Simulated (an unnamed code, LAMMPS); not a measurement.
## Ionic liquid ethylpyridinium methanesulfonate with water at 300 K (87 atoms): cost and accuracy of settings

Aim: see how far forces, energy, pressure and gap of ionic liquid ethylpyridinium methanesulfonate with water at 300 K (87 atoms) move when the settings change, and what each change costs. A setting counts as converged where the r.m.s. difference of forces stays under 1 % of the r.m.s. force.

Main program and level: unnamed code; Kohn-Sham DFT, PBE+D4, PAW (set soft_2), plane waves.

This is a report of a sequence of runs, with most program output left out.

## 1. The structure

The cell holds 87 atoms: 24 C, 3 N, 45 H, 3 S and 12 O. Cell: a = 9.748 Å, b = 9.748 Å, c = 9.748 Å, α = 90.0°, β = 90.0°, γ = 90.0°. 3 ethylpyridinium, 3 methanesulfonate, 3 H2O placed at random, at 1.19 g/cm³; overlaps pushed apart, then 10 ps at 700 K with MMFF94 bonds, angles, torsions, charges and radii (Halgren, J. Comput. Chem. 17, 490 (1996)) in harmonic and 12-6 forms; SPC/E water (Berendsen, Grigera and Straatsma, J. Phys. Chem. 91, 6269 (1987)); charges of ions scaled by 0.8. Snapshot after 30 ps at 300 K and fixed volume.

What the set-up can't give: The network of contacts between molecules at the start is that of the classical potential that made the cell, and needn't be the one that DFT or experiment would give. The density was typed from a rule of thumb and may lie off the real one at this temperature. Sampling is at Γ alone, for a cell whose shortest periodic width is 10 Å.

## 2. How the cell was made

A classical potential makes the cell.

This step: classical MD, MMFF94 bonds, angles, torsions, charges and radii (Halgren, J. Comput. Chem. 17, 490 (1996)) in harmonic and 12-6 forms; SPC/E water (Berendsen, Grigera and Straatsma, J. Phys. Chem. 91, 6269 (1987)); charges of ions scaled by 0.8 (LAMMPS 22 Jul 2025 - Update 4).

The input, in.lmp:

```
# ionic liquid ethylpyridinium methanesulfonate with water
units real
atom_style full
boundary p p p
bond_style harmonic
angle_style harmonic
dihedral_style opls
improper_style harmonic
special_bonds lj 0 0 0.5 coul 0 0 0.75
read_data data.lmp
neigh_modify delay 0 every 1 check yes one 4000
comm_modify cutoff 12.0
timestep 0.5
thermo_style custom step time temp pe press density
thermo_modify norm yes
# push overlapping molecules apart
pair_style soft 2.6
pair_coeff * * 0.0
variable a equal ramp(1,60)
fix ad all adapt 1 pair soft a * * v_a
velocity all create 700 317929 mom yes dist gaussian
fix lim all nve/limit 0.03
fix lan all langevin 700 700 50 317930 zero yes
thermo 1000
run 3000 post no
unfix ad
pair_style lj/cut/coul/long 8.8
pair_modify mix arithmetic tail yes
pair_coeff 1 1 0.0678 3.3680   # C
pair_coeff 2 2 0.0721 3.1460   # N
pair_coeff 3 3 0.0678 3.5860   # C
pair_coeff 4 4 0.0216 2.5400   # H
pair_coeff 5 5 0.2681 3.4180   # S
pair_coeff 6 6 0.0763 3.0960   # O
# [... 21 lines left out ...]
compute msd all msd com yes
thermo 7500
fix md all nvt temp 300 300 100
run 30000 post no
print "== T300: mean square displacement over the hold $(c_msd[4]:%.2f) A^2"
unfix md
uncompute msd
write_dump all custom T300.dump id type xs ys zs modify sort id
```

On the command line:

```bash
lmp -in in.lmp -log none -nocite
```

The input also reads data.lmp (atoms, bonds and types; not printed here).

## 3. Plane-wave single point

The first run fixes the reference, at a cutoff of 420 eV.

The input, input.yaml:

```yaml
crystal:
  lattice:
    - [9.74801, 0.0, 0.0]
    - [0.0, 9.74801, 0.0]
    - [0.0, 0.0, 9.74801]
  atoms:
    - { symbol: C, position: [0.62837, 0.72429, 0.63011] }
    - { symbol: C, position: [0.64143, 0.81347, 0.75808] }
    - { symbol: "N", position: [0.68352, 0.95527, 0.71799] }
    - { symbol: C, position: [0.82168, 0.9888, 0.72603] }
    - { symbol: C, position: [0.87183, 0.11507, 0.69452] }
    - { symbol: C, position: [0.77862, 0.20954, 0.64821] }
    - { symbol: C, position: [0.63922, 0.1765, 0.63911] }
    - { symbol: C, position: [0.5922, 0.04855, 0.67925] }
    - { symbol: H, position: [0.57654, 0.78154, 0.5473] }
    - { symbol: H, position: [0.57994, 0.63385, 0.65627] }
    - { symbol: H, position: [0.72458, 0.69362, 0.58439] }
    - { symbol: H, position: [0.54189, 0.82237, 0.81483] }
    - { symbol: H, position: [0.72804, 0.76781, 0.81312] }
    - { symbol: H, position: [0.88936, 0.90763, 0.74525] }
    - { symbol: H, position: [0.98282, 0.1337, 0.68896] }
    - { symbol: H, position: [0.81594, 0.30266, 0.59784] }
    - { symbol: H, position: [0.5679, 0.25186, 0.61329] }
    - { symbol: H, position: [0.48872, 0.01695, 0.67604] }
    - { symbol: C, position: [0.33801, 0.58854, 0.92763] }
    - { symbol: C, position: [0.25971, 0.6532, 0.04818] }
    - { symbol: "N", position: [0.25071, 0.80725, 0.02798] }
    - { symbol: C, position: [0.34446, 0.8899, 0.09158] }
    - { symbol: C, position: [0.34659, 0.02719, 0.06478] }
    - { symbol: C, position: [0.24914, 0.08884, 0.98351] }
    - { symbol: C, position: [0.15516, 0.00454, 0.91733] }
    - { symbol: C, position: [0.16003, 0.86565, 0.93781] }
    - { symbol: H, position: [0.27, 0.58591, 0.83822] }
    - { symbol: H, position: [0.36619, 0.48455, 0.94588] }
    - { symbol: H, position: [0.43657, 0.64263, 0.91222] }
    - { symbol: H, position: [0.1511, 0.61801, 0.05754] }
    - { symbol: H, position: [0.30472, 0.63169, 0.14394] }
    - { symbol: H, position: [0.40256, 0.83835, 0.1702] }
    - { symbol: H, position: [0.42512, 0.08019, 0.12501] }
    - { symbol: H, position: [0.2476, 0.20152, 0.95988] }
    - { symbol: H, position: [0.0744, 0.05567, 0.85944] }
    - { symbol: H, position: [0.09239, 0.7956, 0.88696] }
    - { symbol: C, position: [0.56222, 0.48894, 0.35971] }
    - { symbol: C, position: [0.68827, 0.41264, 0.31256] }
    - { symbol: "N", position: [0.70631, 0.41657, 0.16381] }
    - { symbol: C, position: [0.62652, 0.33978, 0.08443] }
    - { symbol: C, position: [0.63085, 0.34863, 0.94607] }
    - { symbol: C, position: [0.72537, 0.43968, 0.89024] }
    - { symbol: C, position: [0.82163, 0.5022, 0.9746] }
    - { symbol: C, position: [0.81463, 0.48559, 0.11324] }
    - { symbol: H, position: [0.56971, 0.49381, 0.47448] }
    - { symbol: H, position: [0.47047, 0.43944, 0.31778] }
    - { symbol: H, position: [0.56623, 0.59137, 0.32214] }
    - { symbol: H, position: [0.76949, 0.46406, 0.36637] }
    - { symbol: H, position: [0.67758, 0.30616, 0.35538] }
    - { symbol: H, position: [0.559, 0.28162, 0.14372] }
    - { symbol: H, position: [0.54619, 0.30911, 0.88618] }
    - { symbol: H, position: [0.72722, 0.46123, 0.77465] }
    - { symbol: H, position: [0.89898, 0.56845, 0.92953] }
    - { symbol: H, position: [0.89118, 0.52306, 0.19841] }
    - { symbol: C, position: [0.71053, 0.92633, 0.2771] }
    - { symbol: S, position: [0.74558, 0.84251, 0.12073] }
    - { symbol: O, position: [0.73195, 0.9514, 0.01598] }
    - { symbol: O, position: [0.64412, 0.72911, 0.11349] }
    - { symbol: O, position: [0.88499, 0.79457, 0.1383] }
    - { symbol: H, position: [0.74085, 0.85958, 0.36118] }
    - { symbol: H, position: [0.59792, 0.94892, 0.27754] }
    - { symbol: H, position: [0.76676, 0.02182, 0.28684] }
    - { symbol: C, position: [0.03034, 0.15809, 0.35824] }
    - { symbol: S, position: [0.0834, 0.32741, 0.36622] }
    - { symbol: O, position: [0.21966, 0.32901, 0.42853] }
    - { symbol: O, position: [0.97458, 0.37761, 0.45684] }
    - { symbol: O, position: [0.08048, 0.38026, 0.22698] }
    - { symbol: H, position: [0.92036, 0.15911, 0.32791] }
    - { symbol: H, position: [0.04289, 0.10265, 0.45836] }
    - { symbol: H, position: [0.10187, 0.12013, 0.27689] }
    - { symbol: C, position: [0.1648, 0.76947, 0.41659] }
    - { symbol: S, position: [0.24186, 0.84006, 0.55822] }
    - { symbol: O, position: [0.29761, 0.71781, 0.62469] }
    - { symbol: O, position: [0.13004, 0.90855, 0.6233] }
    - { symbol: O, position: [0.34611, 0.92608, 0.49952] }
    - { symbol: H, position: [0.10469, 0.67894, 0.45502] }
    - { symbol: H, position: [0.2501, 0.72535, 0.35378] }
    - { symbol: H, position: [0.09147, 0.83851, 0.37358] }
    - { symbol: O, position: [0.4343, 0.15688, 0.3815] }
    - { symbol: H, position: [0.40017, 0.06714, 0.41762] }
    - { symbol: H, position: [0.36051, 0.22759, 0.39032] }
    - { symbol: O, position: [0.05011, 0.47497, 0.70343] }
    - { symbol: H, position: [0.14729, 0.44254, 0.70868] }
    - { symbol: H, position: [0.00974, 0.44754, 0.61319] }
    - { symbol: O, position: [0.35502, 0.43413, 0.63239] }
    - { symbol: H, position: [0.29668, 0.38953, 0.56075] }
    - { symbol: H, position: [0.34656, 0.53608, 0.62477] }
kpoints:
  mp_grid: { grid: [1, 1, 1] }
hamiltonian:
  xc: pbe
  dispersion: d4
scf:
  occupations: { method: fixed }
output:
  forces: true
  stress: true
  populations: true
  dos:
    method: { smearing: { sigma: 0.1 } }
    de: 0.1
    projected: { site_lists: { C: [C], H: [H], "N": ["N"], O: [O], S: [S] } }
  eigenvalues: true
  write_density: true
  write_potential: true
  volumetric_format: npy
  elf: true
```

On the command line:

```bash
dft run input.yaml --threads 4 --pin off --max-ram 8192MiB --backend cpu --events-out ev --progress --plain --runs-dir out
```

It took 4.9 s on 4 threads of Intel Xeon 6975P-C (Granite Rapids), shared host; peak memory 1.1 GiB.

The program notes that the exchange-correlation potential is rough where the density is thin.

The run gave:

```yaml
free_energy: -17407.5115 eV
free_energy_per_atom: -200.0863 eV/atom
scf_cycles: 10
pressure: 1.949 GPa
r_m_s_force_component: 0.8283 eV/Å
longest_force: 3.227 eV/Å
fermi_energy: 0.1257 eV
spacing_of_highest_filled_and_lowest_empty_level: 1.957 eV
spilling_of_the_projection: 0.01691
```

The r.m.s. force component of 0.83 eV/Å and the pressure of 1.9 GPa set the scale for the differences below.

## 4. Dispersion D3(BJ)

One dispersion term is swapped for another; the reference holds D4. Such a term doesn't depend on the density, so the levels stay.

This step: Kohn-Sham DFT, PBE+D3(BJ), PAW (set soft_2), plane waves (unnamed code).

input.yaml, the sections that differ from step 3:

```yaml
hamiltonian:
  xc: pbe
  dispersion: d3bj
output:
  forces: true
  stress: true
  populations: intrinsic
  dos:
    method: { smearing: { sigma: 0.1 } }
    de: 0.1
    projected: { site_lists: { C: [C], H: [H], "N": ["N"], O: [O], S: [S] } }
  eigenvalues: true
# crystal, kpoints, scf: as in step 3
```

Elapsed: 3.9 s, on 4 threads; peak memory 1.1 GiB; 13 s of CPU time.

Forces differ from the reference by 7.4 meV/Å r.m.s., 0.89 % of their size; the pressure by -0.031 GPa.

(Part 1 of 3 ends here.)

[Logs are printed without paths, hosts, clocks, repeated set-up lines and the standing remarks that a program may print on its own settings, such as how far it seeks lower states.]

[Hosts, paths, dates, database ids (printed as entryN), source tags and the programs' standing remarks are cut or masked in the printed files.]

[The MMFF94 radii named for the starting cell were scaled by 0.96; in molecules described by MMFF94, hydrogen bound to N, O or S took a small fixed 12-6 site in their place.]
